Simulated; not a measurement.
# The gap of SnF4 (I4/mmm): a ladder of methods and an error budget, part 2 of 2

Aim: a best estimate of the quasiparticle gap of SnF4 (I4/mmm), with each correction and its cost laid out.

Density functionals, hybrids, G0W0, plane waves, PAW. Known limits of the many-body steps: not at the basis limit; no spin-orbit coupling.

So far. Step 11 (G0W0, 6×6×6 mesh, 417 empty bands, screening to 200 eV): Against the run with 6×6×6 mesh, 147 empty bands, screening to 100 eV, the gap moves by +0.009 eV.

In doubt: masses and optical values from hybrid runs of this build are listed as unsure (steps 12, 14), which bears on the screening that GW takes from such a start.

### 12. G0W0@HSE06, 6×6×6 mesh, 417 empty bands, screening to 200 eV

One-shot GW remembers its start. Another functional's orbitals and levels show by how much.

This step: G0W0 on HSE06, plane waves, PAW.

input.yaml reads:

```yaml
crystal:
  lattice:
    - [-2.025, 2.025, 3.965]
    - [2.025, -2.025, 3.965]
    - [2.025, 2.025, -3.965]
  atoms:
    - { symbol: Sn, position: [0.0, 0.0, 0.0] }
    - { symbol: F, position: [0.237, 0.237, 0.0] }
    - { symbol: F, position: [0.763, 0.763, 0.0] }
    - { symbol: F, position: [0.5, 0.0, 0.5] }
    - { symbol: F, position: [0.0, 0.5, 0.5] }
kpoints:
  mp_grid: { grid: [6, 6, 6] }
hamiltonian:
  xc: hse06
scf:
  occupations: { method: fixed }
gw:
  n_empty_bands: 417
  ecut_chi: 200.0
  qp_bands: [v2, c2]
  qp_kpoints: band_edges
  screening: { model: contour_deformation }
```

Launch:

```console
$ dft run input.yaml --threads 3 --pin off --max-ram 64512MiB --backend cuda --events-out ev --progress --plain --runs-dir out --devices 1 --max-vram 24GiB  # rebuilt from the run's record
```

It took 1.7 min on 1 × NVIDIA H100 80GB HBM3 (shared by 3 runs) with 3 threads of AMD EPYC 7R13 (Zen 3), shared host; peak memory 3.1 GiB.

Numbers from this step:

| Property | Result |
| --- | --- |
| bands summed | 438 |
| RPA ε∞ on this mesh (eigenvalues) | 2.045, 2.045, 2.068 |
| plane waves in the screening matrix | 429 |
| G0W0 gap on the mesh | 8.083 eV |
| k of the valence top | 0, 0, -0.5 |
| k of the conduction bottom | 0, 0, 0 |
| starting gap on the mesh | 5.764 eV |
| least direct G0W0 gap on the computed points | 8.320 eV |

Against the run with 6×6×6 mesh, 417 empty bands, screening to 200 eV on PBE, the gap moves by +1.17 eV, while the start moved by +2.20 eV.

### 13. G0W0@PBE, 6×6×6 mesh, 417 empty bands, screening to 200 eV, plasmon pole

A plasmon pole stands in for the full frequency dependence of the screening; this run shows what that costs in accuracy.

This step: G0W0 on PBE, plane waves, PAW.

input.yaml, as its differences from that of step 12:

```diff
@@ -14,3 +14,3 @@
 hamiltonian:
-  xc: hse06
+  xc: pbe
 scf:
@@ -22,2 +22,2 @@
   qp_kpoints: band_edges
-  screening: { model: contour_deformation }
+  screening: { model: godby_needs }
```

The job ended after 2.7 min (1 × NVIDIA H100 80GB HBM3 (shared by 3 runs) with 3 threads; peak memory 5 GiB).

Numbers from this step:

```yaml
bands_summed: 438
plasmon_pole_fit_frequency: 29.84 eV
rpa_eps_infinity_on_this_mesh_eigenvalues: 2.362, 2.362, 2.362
plane_waves_in_the_screening_matrix: 429
g0w0_gap_on_the_mesh: 7.069 eV
k_of_the_valence_top: 0, 0, -0.5
k_of_the_conduction_bottom: 0, 0, 0
starting_gap_on_the_mesh: 3.561 eV
least_direct_g0w0_gap_on_the_computed_points: 7.314 eV
```

Against the run with 6×6×6 mesh, 417 empty bands, screening to 200 eV, the gap moves by +0.15 eV.

### 14. G0W0@PBE0, 6×6×6 mesh, 417 empty bands, screening to 200 eV

This step: G0W0 on PBE0, plane waves, PAW.

input.yaml, as its differences from that of step 13:

```diff
@@ -14,3 +14,3 @@
 hamiltonian:
-  xc: pbe
+  xc: pbe0
 scf:
@@ -22,2 +22,2 @@
   qp_kpoints: band_edges
-  screening: { model: godby_needs }
+  screening: { model: contour_deformation }
```

Wall time 3.7 min (1 × NVIDIA H100 80GB HBM3 (shared by 3 runs) with 3 threads); peak memory 3 GiB.

Numbers from this step:

| Property | Result |
| --- | --- |
| bands summed | 438 |
| RPA ε∞ on this mesh (eigenvalues) | 1.997, 1.997, 2.021 |
| plane waves in the screening matrix | 429 |
| G0W0 gap on the mesh | 8.321 eV |
| k of the valence top | 0, 0, -0.5 |
| k of the conduction bottom | 0, 0, 0 |
| starting gap on the mesh | 6.530 eV |
| least direct G0W0 gap on the computed points | 8.559 eV |

Against the run with 6×6×6 mesh, 417 empty bands, screening to 200 eV on HSE06, the gap moves by +0.24 eV, while the start moved by +0.77 eV.

### 15. The ladder

Times are wall times on 1 × NVIDIA H100 80GB HBM3 (shared by 3 runs) with 3 threads of AMD EPYC 7R13 (Zen 3), shared host, good to a factor of about two. G0W0 rows are gaps on the mesh, lowered by the amount that the mesh misses the start's edges, a rough step that assumes the same correction there.

```
                                   level  gap (eV)  least direct gap (eV)     time
                                     PBE      3.56                   3.80     11 s
                                     LDA      3.33                   3.57     13 s
                                 PBE+SOC      3.56                   3.78    5.7 s
                                  r2SCAN      4.32                   4.56    4.6 s
                                   HSE06      5.76                   6.00     32 s
                                    PBE0      6.53                   6.76     54 s
                                DDH-PBE0      8.51                   8.74     77 s
              G0W0@PBE (147 empty bands)      6.91                      -     24 s
              G0W0@PBE (417 empty bands)      6.92                      -     59 s
            G0W0@HSE06 (417 empty bands)      8.08                      -  1.7 min
G0W0@PBE (417 empty bands, plasmon pole)      7.07                      -  2.7 min
             G0W0@PBE0 (417 empty bands)      8.32                      -  3.7 min
```

### 16. Adding up the best estimate

```
                                                                   term      eV  running total (eV)
                                             G0W0 on the mesh, top rung   6.916               6.916
to the limit, by a line in one over the bands through the two top rungs  +0.006               6.922
                                            spin-orbit change, from PBE  +0.004               6.926
```

Changes that are not added in, each against a run with equal bands and cutoff:

```
                                 change     eV
                            start HSE06  +1.17
plasmon pole in place of full frequency  +0.15
                             start PBE0  +1.40
```

### 17. Outcome

```json
{"PBE gap": "3.56 eV, indirect", "HSE06": "5.76 eV", "PBE0": "6.53 eV", "DDH-PBE0": "8.51 eV", "G0W0, top rung on the mesh": "6.92 eV", "best estimate, G0W0@PBE with spin-orbit change": "6.93 eV", "GW settings of the top rung": "6×6×6 mesh, 417 empty bands, screening to 200 eV", "known limits": "one-shot GW, static lattice; one k mesh, untested"}
```

What this shows: The best estimate for G0W0@PBE is 6.93 eV, indirect by PBE+SOC, against 3.56 eV at the start (both with spin-orbit coupling). The limit rests on the two highest rungs, unchecked by another pair. Of the changes left open the largest, +1.40 eV, comes from starting at PBE0. Among the functionals PBE0 comes nearest: −0.39 eV from the estimate. That ranking leans on the start chosen for G0W0. The RPA ε∞ on the GW mesh averages 2.4 against 2.4 from perturbation theory, which takes a denser mesh of its own and holds the xc response as well. All runs took 13 min, 71 % of it in G0W0.

[Paths, hosts, dates, memory and timing lines, banners, echoed tables and standing remarks are left out of the program output.]

[Logs are printed without paths, hosts, clocks, repeated set-up lines and the standing remarks that a program may print on its own settings, such as how far it seeks lower states.]

[Runs of the session that timed out or met a known fault of the program may be left out.]

[Cells called generated may have been cut or substituted from an entry of the Crystallography Open Database or the Materials Project.]

[Hosts, paths, dates, database ids (printed as entryN), source tags and the programs' standing remarks are cut or masked in the printed files.]
